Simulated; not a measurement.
# LaMnSi: parallel and opposed starts

Does LaMnSi prefer parallel or opposed moments?

Method: PBEsol; plane-wave spin-polarised DFT, collinear, default PAW files, self-consistent single point.

In doubt: warnings of the run leave room for a lower electronic state (steps 2, 4, 5), so energies may not be the lowest and differences between runs may mislead.

### 1. The starting structure

Symmetry: P4/nmm, No. 129, tetragonal system. The conventional cell has a = 4.326 Å, b = 4.326 Å, c = 7.114 Å, α = 90.00°, β = 90.00°, γ = 90.00°. La has 4 Mn at 3.19 Å and 6 Si at 3.20 to 3.75 Å nearest. Nearest to Mn lie 4 Si at 2.58 Å and 4 Mn at 3.06 Å and 4 La at 3.19 Å. Si has 4 Mn at 2.58 Å and 6 La at 3.20 to 3.75 Å nearest. Farther neighbours are not listed.

Structure file:

```cif
data_structure
_symmetry_space_group_name_H-M 'P4/nmm:1'
_symmetry_Int_Tables_number 129
_cell_length_a 4.3257
_cell_length_b 4.3257
_cell_length_c 7.1138
_cell_angle_alpha 90.000
_cell_angle_beta 90.000
_cell_angle_gamma 90.000
_cell_volume 133.11
loop_
_atom_site_label
_atom_site_type_symbol
_atom_site_symmetry_multiplicity
_atom_site_Wyckoff_symbol
_atom_site_fract_x
_atom_site_fract_y
_atom_site_fract_z
_atom_site_occupancy
La1 La 2 c 0.00000 0.50000 0.33014 1
Mn1 Mn 2 a 0.00000 0.00000 0.00000 1
Si1 Si 2 c 0.00000 0.50000 0.80236 1
```

### 2. Order 1, typed as ferro ++

The density is converged from the given moments; the state reached depends on that start.

All moments start parallel, the simplest order.

input.yaml

```yaml
crystal:
  lattice:
    - [4.32568132, 0.0, 0.0]
    - [0.0, 4.32568132, 0.0]
    - [0.0, 0.0, 7.11381349]
  atoms:
    - { symbol: La, position: [0.0, 0.5, 0.33014493] }
    - { symbol: La, position: [0.5, 0.0, 0.66985507] }
    - { symbol: Mn, position: [0.0, 0.0, 0.0], spin: 3.5 }
    - { symbol: Mn, position: [0.5, 0.5, 0.0], spin: 3.5 }
    - { symbol: Si, position: [0.0, 0.5, 0.80236297] }
    - { symbol: Si, position: [0.5, 0.0, 0.19763703] }
magnetization:
  spin_polarized: true
kpoints:
  mp_grid: { grid: [8, 8, 6] }
hamiltonian:
  xc: pbesol
scf:
  occupations: { method: fermi_dirac, width: 0.15 }
checkpoint:
  write: ground.run
  compress: false
  write_wavefunctions: false
  write_every: 100000
```

Command:

```bash
> dft run input.yaml --threads 4 --pin off --max-ram 8192MiB --backend cpu --events-out ev --progress --plain --runs-dir out
```

Numbers of over 12 decimals in the logs are rounded to 6 here.

The program printed:

```text
band count auto-derived: 42 (N_el = 60.0; filled up to band 30; 41 by the electrons, moments and atoms)
Engine: dft, aarch64-unknown-linux-gnu
Pseudopotentials: kind: paw
Pseudopotential: La, paw, valence charge 11, recommended cutoff 420 eV (normal), La.paw
Pseudopotential: Mn, paw, valence charge 15, recommended cutoff 420 eV (normal), Mn.paw
Pseudopotential: Si, paw, valence charge 4, recommended cutoff 420 eV (normal), Si.paw
Functional definition: PBEsol
  exchange = pbesol_x
  correlation = pbesol_c
Crystal: 6 atoms, lattice volume = 133.110 Å³
Basis set: ecut = 420 eV, 2575 PW (Γ)
Bands: 42, of which v1, the nominal top of the filled ones, is band 30 counted from 1 (29 counted from 0)
Symmetry: 16 space group operations
Space group: P4/nmm (ITA 129), of the structure as read, at distance tolerance 5.1e-5 Å
Magnetic group: BNS 129.411 (UNI 1071), of the structure as read, at distance tolerance 5.1e-5 Å
k-points: 60 of 384
Non-local potential: La, projectors of the file, l = 0: 3, l = 1: 2, l = 2: 2, l = 3: 3
Non-local potential: Mn, projectors of the file, l = 0: 3, l = 1: 2, l = 2: 3, l = 3: 1
Non-local potential: Si, projectors of the file, l = 0: 2, l = 1: 2, l = 2: 2
PAW form: soft (Blöchl's): semilocal exchange-correlation on the pseudo side does not see the compensation charge
PAW frozen core: La, regenerated for the run's functional, and the local potential with it (the file was generated under x = pbe(κ = 0.804, μ = 0.219515), c = pbe(β = 0.066725))
PAW frozen core: Mn, regenerated for the run's functional, and the local potential with it (the file was generated under x = pbe(κ = 0.804, μ = 0.219515), c = pbe(β = 0.066725))
PAW frozen core: Si, regenerated for the run's functional, and the local potential with it (the file was generated under x = pbe(κ = 0.804, μ = 0.219515), c = pbe(β = 0.066725))
PAW one-centre angular grid: La, 590 points (default); XC on 64 Gauss nodes
PAW one-centre angular grid: Mn, 590 points (default); XC on 64 Gauss nodes
PAW one-centre angular grid: Si, 110 points (default); XC on 64 Gauss nodes
Initial density: superposition of atomic densities (chi_scale 0.1, normalization cell, long waves kept (reshape's long-wave potential 0.07 eV rms))
Starting moments: Σ|m| = 7 μB on 2 of 6 sites
Initial wavefunctions: pseudopotential atomic-orbital guess
Functional: x = pbesol(κ = 0.804, μ = 0.123457), c = pbesol(β = 0.046)
SCF iter   1: F=—  HF=-21307.245621 eV  |F-HF|=—  |Δ(HF+E_count)|=         —  Δρ=6.85e-2 (↑6.85e-2 ↓1.43e-2)  dr2=1.13e1  dr2_m=1.15e0  M=5.196 μB ∫|m|=6.025 μB  β_m=0.30  ethr=3.10e-3  ⟨swp⟩=5.7  Hψ=19046  notcnv=0
Mixer restart at iter 1: flushing history
preconditioner: auto → Kerker (q_TF=auto, 2.389 Å⁻¹)  [metal: Δε(μ)=0.006 eV  Ē_g=8.350 eV  σ=0.150 eV  W_gap=0.01  n_scr=36 (ndim 8)  ℏωp=20.4 eV  f_vac=0.000  D(μ)=7.64/eV (n_scr^D=66)]
spin=Collinear: Kerker preconditioning applied to the charge; magnetization (m = ρ↑ − ρ↓) channel mixes plain (no charge-response kernel on spin).
SCF iter   2: F=—  HF=-21304.049530 eV  |F-HF|=—  |Δ(HF+E_count)|=    3.20e0  Δρ=1.95e-2 (↑1.04e-2 ↓1.95e-2)  dr2=3.47e0  dr2_m=9.35e-2  M=6.682 μB ∫|m|=7.155 μB  β_m=0.33  ethr=3.10e-3  ⟨swp⟩=5.0  Hψ=13483  notcnv=0
SCF iter   3: F=—  HF=-21303.624450 eV  |F-HF|=—  |Δ(HF+E_count)|=   4.25e-1  Δρ=2.08e-2 (↑2.08e-2 ↓1.83e-2)  dr2=1.10e0  dr2_m=3.89e-1  M=7.148 μB ∫|m|=7.720 μB  β_m=0.66  ethr=3.10e-3  ⟨swp⟩=3.8  Hψ=9140  notcnv=0
SCF iter   4: F=—  HF=-21304.283307 eV  |F-HF|=—  |Δ(HF+E_count)|=   6.59e-1  Δρ=1.81e-2 (↑1.81e-2 ↓4.24e-3)  dr2=3.57e-1  dr2_m=9.05e-2  M=7.058 μB ∫|m|=7.932 μB  β_m=0.62  ethr=1.84e-3  ⟨swp⟩=2.6  Hψ=6362  notcnv=0
SCF iter   5: F=—  HF=-21304.716125 eV  |F-HF|=—  |Δ(HF+E_count)|=   4.33e-1  Δρ=6.59e-3 (↑6.28e-3 ↓6.59e-3)  dr2=2.41e-1  dr2_m=7.52e-4  M=6.754 μB ∫|m|=7.712 μB  β_m=0.40  ethr=5.96e-4  ⟨swp⟩=3.2  Hψ=9074  notcnv=0  defer=1
SCF iter   6: F=—  HF=-21304.985096 eV  |F-HF|=—  |Δ(HF+E_count)|=   2.69e-1  Δρ=4.54e-3 (↑4.54e-3 ↓2.29e-3)  dr2=8.78e-2  dr2_m=2.38e-3  M=6.558 μB ∫|m|=7.370 μB  β_m=0.64  ethr=4.01e-4  ⟨swp⟩=3.2  Hψ=8420  notcnv=0
SCF iter   7: F=—  HF=-21305.414674 eV  |F-HF|=—  |Δ(HF+E_count)|=   4.30e-1  Δρ=3.51e-3 (↑3.51e-3 ↓2.91e-3)  dr2=8.79e-2  dr2_m=8.38e-3  M=6.038 μB ∫|m|=6.802 μB  β_m=0.82  ethr=1.46e-4  ⟨swp⟩=4.5  Hψ=12432  notcnv=0  defer=3
SCF iter   8: F=—  HF=-21305.438947 eV  |F-HF|=—  |Δ(HF+E_count)|=         —  Δρ=4.13e-3 (↑4.13e-3 ↓1.79e-3)  dr2=1.61e-2  dr2_m=1.03e-2  M=5.843 μB ∫|m|=6.772 μB  β_m=0.82  ethr=1.46e-4  ⟨swp⟩=2.9  Hψ=8118  notcnv=0
Mixer restart at iter 8: flushing history
SCF iter   9: F=—  HF=-21305.453344 eV  |F-HF|=—  |Δ(HF+E_count)|=   1.44e-2  Δρ=1.18e-3 (↑1.18e-3 ↓6.60e-4)  dr2=1.19e-2  dr2_m=3.24e-4  M=5.772 μB ∫|m|=6.746 μB  β_m=0.77  ethr=2.68e-5  ⟨swp⟩=3.0  Hψ=10269  notcnv=0
SCF iter  10: F=—  HF=-21305.451174 eV  |F-HF|=—  |Δ(HF+E_count)|=   2.17e-3  Δρ=1.46e-3 (↑1.46e-3 ↓2.82e-4)  dr2=7.96e-3  dr2_m=7.66e-4  M=5.813 μB ∫|m|=6.781 μB  β_m=0.88  ethr=1.98e-5  ⟨swp⟩=2.2  Hψ=7107  notcnv=0
SCF iter  11: F=—  HF=-21305.450202 eV  |F-HF|=—  |Δ(HF+E_count)|=   9.71e-4  Δρ=1.79e-3 (↑1.79e-3 ↓3.91e-4)  dr2=3.60e-3  dr2_m=9.67e-4  M=5.743 μB ∫|m|=6.755 μB  β_m=0.78  ethr=1.33e-5  ⟨swp⟩=3.0  Hψ=11178  notcnv=0
SCF iter  12: F=—  HF=-21305.450478 eV  |F-HF|=—  |Δ(HF+E_count)|=   2.76e-4  Δρ=1.15e-3 (↑1.15e-3 ↓2.53e-4)  dr2=1.80e-3  dr2_m=2.92e-4  M=5.758 μB ∫|m|=6.768 μB  β_m=0.89  ethr=5.99e-6  ⟨swp⟩=1.9  Hψ=6216  notcnv=0
SCF iter  13: F=—  HF=-21305.451031 eV  |F-HF|=—  |Δ(HF+E_count)|=   5.52e-4  Δρ=2.69e-4 (↑2.69e-4 ↓1.70e-4)  dr2=2.55e-4  dr2_m=3.48e-6  M=5.786 μB ∫|m|=6.787 μB  β_m=0.94  ethr=2.99e-6  ⟨swp⟩=2.0  Hψ=6834  notcnv=0
SCF iter  14: F=—  HF=-21305.451208 eV  |F-HF|=—  |Δ(HF+E_count)|=   1.77e-4  Δρ=5.67e-5 (↑5.67e-5 ↓4.48e-5)  dr2=1.22e-5  dr2_m=1.19e-7  M=5.800 μB ∫|m|=6.798 μB  β_m=0.97  ethr=4.24e-7  ⟨swp⟩=2.1  Hψ=7119  notcnv=0
SCF iter  15: F=—  HF=-21305.451217 eV  |F-HF|=—  |Δ(HF+E_count)|=   8.66e-6  Δρ=8.47e-6 (↑7.13e-6 ↓8.47e-6)  dr2=6.02e-7  dr2_m=1.28e-8  M=5.805 μB ∫|m|=6.802 μB  β_m=0.99  ethr=2.04e-8  ⟨swp⟩=3.5  Hψ=10395  notcnv=0
SCF iter  16: F=—  HF=-21305.451218 eV  |F-HF|=—  |Δ(HF+E_count)|=   1.20e-6  Δρ=4.64e-6 (↑2.17e-6 ↓4.64e-6)  dr2=8.83e-8  dr2_m=5.14e-9  M=5.804 μB ∫|m|=6.802 μB  β_m=0.99  ethr=1.00e-9  ⟨swp⟩=2.2  Hψ=7499  notcnv=0
SCF iter  17: F=-21305.451218 eV  HF=-21305.451218 eV  |F-HF|=3.39e-9  |Δ(HF+E_count)|=   1.33e-7  Δρ=1.21e-6 (↑7.85e-7 ↓1.21e-6)  dr2=5.59e-9  dr2_m=4.83e-10  M=5.803 μB ∫|m|=6.802 μB  ethr=1.47e-10  ⟨swp⟩=1.6  Hψ=15430  notcnv=0
SCF 1 converged in 17 iterations: F = -21305.451218 eV  dr2 = 5.59e-9
  greatest PAW one-centre occupation: 1.001 electrons in one spin orbital (limit 2), on the Mn atom at site 3 (counted from 0), in its partial waves of l = 1
WARN: an SCF from antiferromagnetic starting moments (0.00, 0.00, -3.50, 3.50, 0.00, 0.00 Bohr magnetons, atom by atom) was not made, by what the run has read of turns of its moments that order reads lower: the deck asks for what bars it, or types moments that do (magnetization.spin_polarized, in the input reference, names some of the keys), or the run goes by scf.lower_state_search: light, the default, which as a rule tries one only behind a close that has lost an order of both signs, or on which an open d or half-filled 4f shell of a PAW file has lost a moment that was set nearer to Hund's than to what is left; [rest of the remark cut]
SCF converged after 17 iterations
Magnetization: 5.8032 μB (32.9016 up, 27.0984 down)
Absolute magnetization: 6.8117 μB (∫|ρ↑−ρ↓|, with the PAW one-centre terms)
Spin contamination: 0.6549 ħ² per cell (⟨S²⟩ above its minimum at these occupations)
Per-site moments (μB) at R_I (Å): [(-0.040734, 1.317016), (-0.040734, 1.317016), (2.918663, 1.064105), (2.918663, 1.064105), (-0.071535, 1.064105), (-0.071535, 1.064105)]
Free energy (F): -21305.451218 eV
Harris-Foulkes:  -21305.451218 eV  (|F-HF|=3.39e-9)
Internal energy: -21304.917939 eV  (E = F + TS)
E sigma→0 (E₀):  -21305.184579 eV
Entropy (-TS):   -0.533279 eV (-88.880 meV/atom)
Fermi energy:    11.268039 eV
--- Per-component energies (eV) ---
  E_band       = -610.870120
  E_kinetic    = 1069.420983
  E_local      = -6713.454086  (includes V_loc(G=0)·N_el)
  E_nonlocal   = 737.131308
  E_hartree    = 2853.811219
  E_xc         = -609.430483
  E_vxc        = -675.167984  (∫ρ·V_xc dr)
  E_paw        = -14199.702277  (= ΣΔE_a)
  E_vpaw       = -736.429810  (= ΣTr[D̂ρ^β])
  E_aug_tail   = -0.000007  (compensation charges beyond the density's cutoff)
  E_ewald      = -4443.436036
  E_core_change = 0.741441  (= ΣΔE_core)
  E_smearing   = -0.533279  (= −TS)
  E_closure    = -0.000000  (closes the sum)
  Σ components = -21305.451218   (vs F -21305.451218, Δ=0.00e0)
```

It took 17 s on 4 threads of Arm Neoverse V2, shared host; peak memory 0.81 GiB; 65 s of CPU time.

In the SCF lines HF is the Harris–Foulkes energy and dr2 the Hartree energy of the density residual, in eV; the loop may stop once dr2 is under the threshold and the program's other checks hold. Hψ counts applications of the Hamiltonian.

Site moment by atom:

| atom | site moment (μB) |
| --- | --- |
| La1 | -0.04 |
| La2 | -0.04 |
| Mn3 | 2.92 |
| Mn4 | 2.92 |
| Si5 | -0.07 |
| Si6 | -0.07 |

The run ends ferromagnetic, with moments up to 2.92 μB.

### 3. Run 2 (antiferro +−)

Now an order with opposed moments, at the same cutoff and smearing.

input.yaml, as its differences from that of step 2:

```diff
@@ -9,3 +9,3 @@
     - { symbol: Mn, position: [0.0, 0.0, 0.0], spin: 3.5 }
-    - { symbol: Mn, position: [0.5, 0.5, 0.0], spin: 3.5 }
+    - { symbol: Mn, position: [0.5, 0.5, 0.0], spin: -3.5 }
     - { symbol: Si, position: [0.0, 0.5, 0.80236297] }
```

The program printed:

```text
[...]
Crystal: 6 atoms, lattice volume = 133.110 Å³
Basis set: ecut = 420 eV, 2575 PW (Γ)
Bands: 42, of which v1, the nominal top of the filled ones, is band 30 counted from 1 (29 counted from 0)
Symmetry: 8 space group operations
[...]
k-points: 60 of 384 (time reversal used)
[...]
Starting moments: Σ|m| = 7 μB on 2 of 6 sites
Starting magnetic order: antiferromagnet; an inversion exchanges its spin sublattices: spin-degenerate at every k-point
[...]
SCF iter   1: F=—  HF=-21307.338977 eV  |F-HF|=—  |Δ(HF+E_count)|=         —  Δρ=4.02e-2 (↑4.02e-2 ↓4.01e-2)  dr2=1.09e1  dr2_m=2.83e-1  M=-0.000 μB ∫|m|=6.872 μB  β_m=0.30  ethr=3.10e-3  ⟨swp⟩=5.8  Hψ=20339  notcnv=0
[...]
SCF iter  16: F=-21305.691494 eV  HF=-21305.691494 eV  |F-HF|=4.61e-8  |Δ(HF+E_count)|=   1.04e-8  Δρ=3.28e-6 (↑3.28e-6 ↓2.47e-6)  dr2=5.11e-8  dr2_m=2.93e-9  M=-0.000 μB ∫|m|=7.149 μB  ethr=3.37e-12  ⟨swp⟩=1.6  Hψ=15412  notcnv=0
SCF 1 converged in 16 iterations: F = -21305.691494 eV  dr2 = 5.11e-8
[...]
SCF converged after 16 iterations
Magnetization: -0.0000 μB (30.0000 up, 30.0000 down)
Absolute magnetization: 7.1614 μB (∫|ρ↑−ρ↓|, with the PAW one-centre terms)
[...]
Per-site moments (μB) at R_I (Å): [(-2.283977587155862e-6, 1.317016), (-2.283977587087868e-6, 1.317016), (3.024637, 1.064105), (-3.024652, 1.064105), (4.894925988116421e-7, 1.064105), (4.894925990900138e-7, 1.064105)]
Free energy (F): -21305.691494 eV
[...]
Internal energy: -21305.246006 eV  (E = F + TS)
E sigma→0 (E₀):  -21305.468750 eV
Entropy (-TS):   -0.445487 eV (-74.248 meV/atom)
Fermi energy:    11.302122 eV
[...]
```

Elapsed: 26 s, on 4 threads; peak memory 0.78 GiB; 1.7 min of CPU time.

Site moment by atom:

| atom | site moment (μB) |
| --- | --- |
| La1 | 0.00 |
| La2 | 0.00 |
| Mn3 | 3.02 |
| Mn4 | -3.02 |
| Si5 | 0.00 |
| Si6 | 0.00 |

The run ends antiferromagnetic, with moments up to 3.02 μB, 40.0 meV an atom below the first run in free energy.

### 4. Order 3, typed as antiferro q=(0,1/2,0) +−+−

Wavevectors q are in fractions of the reciprocal vectors of the first cell as typed.

The cell is doubled to 12 atoms to hold this order.

input.yaml, the sections that differ from step 3:

```yaml
crystal:
  lattice:
    - [4.32568132, 0.0, 0.0]
    - [0.0, 8.65136264, 0.0]
    - [0.0, 0.0, 7.11381349]
  atoms:
    - { symbol: La, position: [0.0, 0.25, 0.33014493] }
    - { symbol: La, position: [0.0, 0.75, 0.33014493] }
    - { symbol: La, position: [0.5, 0.0, 0.66985507] }
    - { symbol: La, position: [0.5, 0.5, 0.66985507] }
    - { symbol: Mn, position: [0.0, 0.0, 0.0], spin: 3.5 }
    - { symbol: Mn, position: [0.0, 0.5, 0.0], spin: -3.5 }
    - { symbol: Mn, position: [0.5, 0.25, 0.0], spin: 3.5 }
    - { symbol: Mn, position: [0.5, 0.75, 0.0], spin: -3.5 }
    - { symbol: Si, position: [0.0, 0.25, 0.80236297] }
    - { symbol: Si, position: [0.0, 0.75, 0.80236297] }
    - { symbol: Si, position: [0.5, 0.0, 0.19763703] }
    - { symbol: Si, position: [0.5, 0.5, 0.19763703] }
kpoints:
  mp_grid: { grid: [8, 4, 6] }
# magnetization, hamiltonian, scf, checkpoint: as in step 3
```

The program printed:

```text
[...]
Crystal: 12 atoms, lattice volume = 266.221 Å³
Basis set: ecut = 420 eV, 5197 PW (Γ)
Bands: 84, of which v1, the nominal top of the filled ones, is band 60 counted from 1 (59 counted from 0)
Symmetry: 4 space group operations
[...]
k-points: 70 of 192
[...]
Starting moments: Σ|m| = 14 μB on 4 of 12 sites
[...]
Free energy (F): -42611.197791 eV
[...]
Internal energy: -42610.262711 eV  (E = F + TS)
E sigma→0 (E₀):  -42610.730251 eV
Entropy (-TS):   -0.935080 eV (-77.923 meV/atom)
Fermi energy:    11.258989 eV
[...]
[key lines of the parts left out:]
SCF converged after 13 iterations
Magnetization: 0.0000 μB (60.0000 up, 60.0000 down)
```

Wall time 47 s (4 threads); peak memory 2.2 GiB; 3.1 min of CPU time.

Site moment by atom:

| atom | site moment (μB) |
| --- | --- |
| La1 | 0.00 |
| La2 | 0.00 |
| La3 | 0.00 |
| La4 | 0.00 |
| Mn5 | 2.94 |
| Mn6 | -2.94 |
| Mn7 | 2.94 |
| Mn8 | -2.94 |
| Si9 | -0.03 |
| Si10 | 0.03 |
| Si11 | -0.03 |
| Si12 | 0.03 |

The run ends antiferromagnetic, with moments up to 2.94 μB, 24.6 meV an atom below the first run in free energy.

### 5. Start 4: antiferro q=(1/2,1/2,0) +−+−

A self-consistent run from these starting moments shows which magnetic state they lead to.

This order needs a doubled cell of 12 atoms.

This run holds the same structure in another cell (a 4.326 → 8.651 Å, b 8.651 → 6.117 Å, γ 90.0 → 45.0°).

input.yaml, the sections that differ from step 4:

```yaml
crystal:
  lattice:
    - [8.65136264, 0.0, 0.0]
    - [4.32568132, 4.32568132, 0.0]
    - [0.0, 0.0, 7.11381349]
  atoms:
    - { symbol: La, position: [0.75, 0.5, 0.33014493] }
    - { symbol: La, position: [0.25, 0.5, 0.33014493] }
    - { symbol: La, position: [0.25, 0.0, 0.66985507] }
    - { symbol: La, position: [0.75, 0.0, 0.66985507] }
    - { symbol: Mn, position: [0.0, 0.0, 0.0], spin: 3.5 }
    - { symbol: Mn, position: [0.5, 0.0, 0.0], spin: -3.5 }
    - { symbol: Mn, position: [0.0, 0.5, 0.0], spin: 3.5 }
    - { symbol: Mn, position: [0.5, 0.5, 0.0], spin: -3.5 }
    - { symbol: Si, position: [0.75, 0.5, 0.80236297] }
    - { symbol: Si, position: [0.25, 0.5, 0.80236297] }
    - { symbol: Si, position: [0.25, 0.0, 0.19763703] }
    - { symbol: Si, position: [0.75, 0.0, 0.19763703] }
kpoints:
  mp_grid: { grid: [4, 8, 6] }
# magnetization, hamiltonian, scf, checkpoint: as in step 4
```

The program printed:

```text
[...]
Crystal: 12 atoms, lattice volume = 266.221 Å³
Basis set: ecut = 420 eV, 5211 PW (Γ)
Bands: 84, of which v1, the nominal top of the filled ones, is band 60 counted from 1 (59 counted from 0)
[... 1 set-up line left out ...]
[...]
k-points: 52 of 192
[...]
Starting moments: Σ|m| = 14 μB on 4 of 12 sites
[...]
Free energy (F): -42611.231076 eV
[...]
Internal energy: -42610.408448 eV  (E = F + TS)
E sigma→0 (E₀):  -42610.819762 eV
Entropy (-TS):   -0.822627 eV (-68.552 meV/atom)
Fermi energy:    11.239482 eV
[...]
[key lines of the parts left out:]
SCF converged after 13 iterations
Magnetization: 0.0000 μB (60.0000 up, 60.0000 down)
```

Run time: 38 s. Hardware: 4 threads; peak memory 1.8 GiB; 2.5 min of CPU time.

The run ends antiferromagnetic, with moments up to 3.01 μB, 27.4 meV an atom below the first run in free energy.

### 6. The states side by side

Lowest of the starts tried; no proof of the ground state. Ranking, by row:

| typed order | final state | order kept | energy over the lowest (meV an atom) | energy (meV a magnetic atom) | largest moment (μB) | net moment (μB a cell) | atoms |
| --- | --- | --- | --- | --- | --- | --- | --- |
| antiferro +- | antiferromagnetic | yes | 0 | 0 | 3.025 | 0 | 6 |
| antiferro q=(1/2,1/2,0) +-+- | antiferromagnetic | yes | 12.66 | 37.98 | 3.012 | 0 | 12 |
| antiferro q=(0,1/2,0) +-+- | antiferromagnetic | yes | 15.43 | 46.3 | 2.945 | 0 | 12 |
| ferro ++ | ferromagnetic | yes | 40.05 | 120.1 | 2.919 | 5.803 | 6 |

### 7. Do the couplings give these energies?

Couplings from a run on the lowest state (constrained moments), for some of the shells:

| pair | distance (Å) | mean J (meV) | range within the shell (meV) |
| --- | --- | --- | --- |
| Mn–Mn | 3.06 | -4.80 | 0 |
| Mn–Mn | 4.33 | -1.96 | 0 |
| Mn–Mn | 6.12 | 0.438 | 0 |
| Mn–Mn | 6.84 | -0.311 | 0 |
| Mn–Mn | 7.11 | -1.12 | 0 |
| Mn–Mn | 7.74 | 0.735 | 0 |
| Mn–Mn | 8.33 | -0.163 | 0 |
| Mn–Mn | 8.65 | 0.786 | 0 |
| Mn–Mn | 9.38 | 0.790 | 0 |

With E = −Σ J e·e over ordered pairs, summed pair by pair out to 11.20 Å, the orders cost (meV a magnetic atom):

| typed order | self-consistent | from the couplings |
| --- | --- | --- |
| antiferro +- | 0.0 | 0.0 |
| antiferro q=(1/2,1/2,0) +-+- | 38.0 | 0.7 |
| antiferro q=(0,1/2,0) +-+- | 46.3 | 25.5 |
| ferro ++ | 120.1 | 35.9 |

### 8. What came out

```yaml
lowest_state_found: antiferromagnetic (typed antiferro +−)
largest_site_moment_in_that_state: 3.02 μB
net_moment_a_cell_in_that_state: 0 μB
next_state: antiferromagnetic, 38.0 meV a magnetic atom higher
```

In words: Of the runs that finished, the antiferromagnetic state from the start «antiferro +−» lies lowest, with moments up to 3.02 μB, 38 meV a magnetic atom below the next, another antiferromagnetic state. The moments on Mn change by no more than 4 % between the orders, so they keep their size. A coupling run on the lowest state with moments reads a negative rotation (-7.0 meV a cell at q = (0.00, 0.00, -0.50) of its cell, a point of a coarse mesh), so another order, collinear or not, may lie lower; for orders in the ranking the self-consistent energies outweigh this reading. The couplings rank the orders as the self-consistent runs do; the largest miss is 84.2 meV, on an order at 120 meV. These are free energies at a smearing of 0.15 eV.

Caveats: Only free energies at a smearing of 0.15 eV are compared; with states at the Fermi level the differences shift at zero width. Only the starts of this study were tried; further patterns, canted and longer-period orders are not in the ranking. The cell is a computed entry of a database, at its computed volume; whether it is the phase that this substance takes at low temperature was not checked, so the results belong to this structure alone.

[Logs and program files are shortened in this print: banners, set-up blocks, solver, clock and traceback lines can be left out without a mark of their own.]

[Logs are printed without paths, hosts, clocks, repeated set-up lines and the standing remarks that a program may print on its own settings, such as how far it seeks lower states.]

[Hosts, paths, dates, database ids (printed as entryN), source tags and the programs' standing remarks are cut or masked in the printed files.]

[Where a cell is said to come from a database of computed structures, the database is the Materials Project.]
